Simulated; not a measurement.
# Where V_Be (site 1) puts its levels in the gap of Be3N2 (P6_3/mmc), part 2 of 2

Wanted: the transition levels of a vacancy in Be3N2 (P6_3/mmc), from a cell of 120 host atoms with 1 Be taken out.

Place-levels on PBEsol runs: charge-transition levels and formation energies with image-charge correction and potential alignment at the atomic sites.

So far. Step 3 (Levels against the band edges, PBEsol): Under PBEsol the gap is 3.25 eV, (+1/0) -0.01 (outside the gap) (with band filling), (0/−1) -0.01 (outside the gap), (−1/−2) 0.24 eV.

### 3. Levels against the band edges, PBEsol (continued)

Limit set by the element alone; other compounds of these elements are not counted. Chemical potentials from the elements' reference states: N 0.00 eV, Be -1.87 eV. Formation energies (N-rich), with the Fermi level at the valence top and at the conduction bottom (gap 3.25 eV):

| charge | at valence top (eV) | at conduction bottom (eV) | correction included (eV) |
| --- | --- | --- | --- |
| +1 | 3.07 | 6.31 | -0.34 |
| 0 | 3.06 | 3.06 | 0.00 |
| −1 | 3.05 | -0.20 | 0.26 |
| −2 | 3.29 | -3.20 | 0.71 |

```json
{"Fermi level (eV)": "0.00", "lowest formation energy (eV)": "3.05"}
{"Fermi level (eV)": "0.29", "lowest formation energy (eV)": "2.70"}
{"Fermi level (eV)": "0.59", "lowest formation energy (eV)": "2.11"}
{"Fermi level (eV)": "0.88", "lowest formation energy (eV)": "1.52"}
{"Fermi level (eV)": "1.18", "lowest formation energy (eV)": "0.93"}
{"Fermi level (eV)": "1.47", "lowest formation energy (eV)": "0.34"}
{"Fermi level (eV)": "1.77", "lowest formation energy (eV)": "-0.25"}
{"Fermi level (eV)": "2.07", "lowest formation energy (eV)": "-0.84"}
{"Fermi level (eV)": "2.36", "lowest formation energy (eV)": "-1.43"}
{"Fermi level (eV)": "2.66", "lowest formation energy (eV)": "-2.02"}
{"Fermi level (eV)": "2.95", "lowest formation energy (eV)": "-2.61"}
{"Fermi level (eV)": "3.25", "lowest formation energy (eV)": "-3.20"}
```

### 4. Levels against the band edges, r2SCAN

r2SCAN on the same structure is run to see how far the result rests on the functional, though not on the errors that semilocal functionals share; the sampling changes too, to one point at (¼, ¼, ¼), so differences hold both changes.

qm2.r2scan/input.yaml reads:

```yaml
crystal:
  checkpoint: "../qm2.relax.run"
  host: checkpoint
total_charge: -2
basis:
  ecutwfc: 500
  xc_grid: 2
hamiltonian:
  xc: r2scan
kpoints:
  mp_grid: { grid: [1, 1, 1], shift: [0.25, 0.25, 0.25] }
scf:
  occupations: { method: fermi_dirac, width: 0.01 }
  max_iter: 60
output:
  forces: true
  eigenvalues: true
  charged_corrections:
    epsilon: [4.54, 4.54, 5.47]
    static_epsilon: [11.71, 11.71, 32.82]
    defect_position: [0.5, 0.666667, 0.578247]
checkpoint:
  write: "../qm2.r2scan.run"
  compress: false
  write_wavefunctions: false
  write_every: 100000
```

Wall time 36 s (4 threads of Arm Neoverse V1, shared host); peak memory 2.1 GiB; 2.3 min of CPU time.

levels.r2scan.yaml reads:

```yaml
host:
  run: host.r2scan.run
  levels_from: { run: edges.r2scan.run }
states: [qm2.r2scan.run, qm1_M1.r2scan.run, q0.r2scan.run, q0_M2.r2scan.run, qp1_M1.r2scan.run, qp1_M3.r2scan.run]
geometry_from:
  qm2.r2scan.run: qm2.relax.run
  qm1_M1.r2scan.run: qm1_M1.relax.run
  q0.r2scan.run: q0.relax_smeared.run
  q0_M2.r2scan.run: q0_M2.relax.run
  qp1_M1.r2scan.run: qp1_M1.relax.run
  qp1_M3.r2scan.run: qp1_M3.relax.run
  host.r2scan.run: host.relax.run
chemical_potentials:
  Be:
    energy: -93.339207
    dataset: <sha256 of the dataset>
```

Run with:

```console
$ dft place-levels levels.r2scan.yaml -- --threads 4 --pin off --max-ram 7536MiB
```

Numbers of over 12 decimals in the logs are rounded to 6 here.

What it wrote:

```text
[...]
(0/-1) 0.082 eV beneath the valence edge, in the valence band
(-1/-2) 0.273 eV above the valence edge, 3.753 eV under the conduction edge
formation energy of charge +1: +5.482 eV with the Fermi level at the valence edge
formation energy of charge 0: +5.379 eV with the Fermi level at the valence edge
formation energy of charge -1: +5.297 eV with the Fermi level at the valence edge
formation energy of charge -2: +5.570 eV with the Fermi level at the valence edge
  edges by r2scan of host.levels_from (edges.r2scan.run), its mesh sampled to repeats of 29.13 Å (the valence edge +0.275 eV and the conduction edge -1.072 eV from those of the host's own run), gap 4.026 eV; the host is sampled to repeats of 13.82 Å
[... the lines on each state left out ...]
```

Wall time 0.55 s (4 threads).

Under r2SCAN the gap is 4.03 eV, (+1/0) -0.10 (outside the gap) (with band filling), (0/−1) -0.08 (outside the gap), (−1/−2) 0.27 eV; the stage before (PBEsol, at other k-points) gave a gap of 3.25 eV and levels within 0.10 eV of these.

### 5. What a wrong or other choice does

In this try the input is made faulty on purpose, to show what that does.

Another version of the file is tried.

levels.try0.yaml is levels.point.yaml with these lines changed:

```diff
-states: [qm2.point.run, qm1_M1.point.run, q0.point.run, q0_M2.point.run, qp1_M1.point.run, qp1_M3.point.run]
+states: [qm2.relax.run, qm1_M1.point.run, q0.point.run, q0_M2.point.run, qp1_M1.point.run, qp1_M3.point.run]
-  qm2.point.run: qm2.relax.run
```

Run with:

```console
$ dft place-levels levels.try0.yaml -- --threads 4 --pin off --max-ram 7536MiB
```

What it wrote:

```text
Error: states: the states of charge -2 and -1 were not made alike: the mesh or its shifts (kpoints.further_shifts), scf.occupations
```

Run time: 0.78 s. Hardware: 4 threads of Arm Neoverse V1, shared host.

The change: a state from another k-mesh.

The command refused this file.

### 6. What a wrong or other choice does

In this try the input is made faulty on purpose, to show what that does.

A choice is tested by changing it alone.

levels.try1.yaml is levels.point.yaml with these lines changed:

```diff
-static_epsilon: [11.71, 11.71, 32.82]
+static_epsilon: [4.54, 4.54, 5.47]
```

Run with:

```console
$ dft place-levels levels.try1.yaml -- --threads 4 --pin off --max-ram 7536MiB
```

What it wrote:

```text
[...]
(0/-1) 0.211 eV above the valence edge, 3.037 eV under the conduction edge
(-1/-2) 0.900 eV above the valence edge, 2.347 eV under the conduction edge
formation energy of charge +1: +4.962 eV with the Fermi level at the valence edge
formation energy of charge 0: +4.931 eV with the Fermi level at the valence edge
formation energy of charge -1: +5.141 eV with the Fermi level at the valence edge
formation energy of charge -2: +6.041 eV with the Fermi level at the valence edge
vertical -2 to 0: no energy, since no alignment is typed
vertical -1 to 0: no energy, since no alignment is typed
vertical +1 to 0: no energy, since no alignment is typed
vertical +1 to 0: no energy, since no alignment is typed
[...]
[... the lines on each state left out ...]
```

Wall time 0.94 s (4 threads of Arm Neoverse V1, shared host).

The change: the electronic dielectric constant for relaxed ions.

Levels in eV above the valence top; the changed ones are not the defect's:

|  | gap (eV) | (+1/0) | (0/−1) | (−1/−2) |
| --- | --- | --- | --- | --- |
| changed | 3.25 | -0.03 | 0.21 | 0.90 |
| as set up | 3.25 | -0.01 | -0.01 | 0.24 |

The largest shift is 0.66 eV, band-filling terms included.

### 7. The ladder

Levels between neighbouring charges, in eV above each run's own valence top:

|  | gap (eV) | (+1/0) | (0/−1) | (−1/−2) | CPU time a state at this stage (restarts are quicker than cold starts) |
| --- | --- | --- | --- | --- | --- |
| PBEsol, 2×2×2 shifted mesh | 3.25 | -0.01 | -0.01 | 0.24 | 16 min |
| r2SCAN on PBEsol structures, (¼, ¼, ¼) | 4.03 | -0.10 | -0.08 | 0.27 | 5.8 min |

### 8. Results

```yaml
gap_of_the_host: 3.25 eV (PBEsol)
level_plus_1_over_0: 0.01 eV below the valence top, not a change between lowest states (-0.23 eV above the valence top without the band-filling term)
level_0_minus_1: 0.01 eV below the valence top, not a change between lowest states
level_minus_1_minus_2: 0.24 eV above the valence top
lowest_of_the_charges_placed_just_above_the_valence_top_0p02_ev: −1
lowest_of_the_charges_placed_just_below_the_conduction_bottom_0p02_ev: −2
lowest_formation_energy_at_mid_gap_of_the_charges_run_be_rich: 1.92 eV
lowest_formation_energy_at_mid_gap_of_the_charges_run_n_rich: 0.05 eV
standing_of_these_levels: doubtful, see below
```

**Reading.** Of the charges placed (−2, −1, 0 and +1), the lowest changes at 0.24 eV (−1/−2) above the valence top, in a gap of 3.25 eV. A neutral run at a charged structure lies 0.03 eV below the neutral state placed. Unless it holds a band carrier, charge 0 isn't at its lowest here, and with that energy the steps would read (+1/0) -0.03 eV and (0/−1) 0.02 eV, which can change which charges are lowest. (−1/−2) lies nearer to a band edge than the share of the finite-size correction in it (0.44 eV), and that correction holds for a localised charge alone. (0/−1) lies 0.01 eV from a band edge, less than the doubt on such levels. Charges below −2 were not placed, so these runs say nothing of levels that involve them. States placed: +1 at 1 μB and 3 μB; 0 at 0 μB and 2 μB; −1 at 1 μB; −2 at 0 μB. Other spin states or structures, where not listed, weren't placed. The program finds carriers beyond a band edge of the host and adds a band-filling term at charge +1 (-0.22 eV); steps to such a charge show no bound level, and a defect level inside a band would be read the same way. Limits: PBEsol makes the gap too small and tends to spread out bound carriers; where a gas molecule sets a chemical potential or the host's formation energy, its binding is uncorrected; force components of up to 0.40 eV/Å remain in a run at the final settings.

[Logs are printed without paths, hosts, clocks, repeated set-up lines and the standing remarks that a program may print on its own settings, such as how far it seeks lower states.]

[Hosts, paths, dates, database ids (printed as entryN), source tags and the programs' standing remarks are cut or masked in the printed files.]

[Where a table of states has a column of steps, it counts the stored structures, which are thinned; the runs took as many ionic steps or more.]

[A defect's name tells the site on which it was built; relaxed atoms can leave that site.]

[For some hosts the program warned that the k-mesh of the response run may be too coarse for force constants and the static dielectric constant; such warnings are not shown here.]
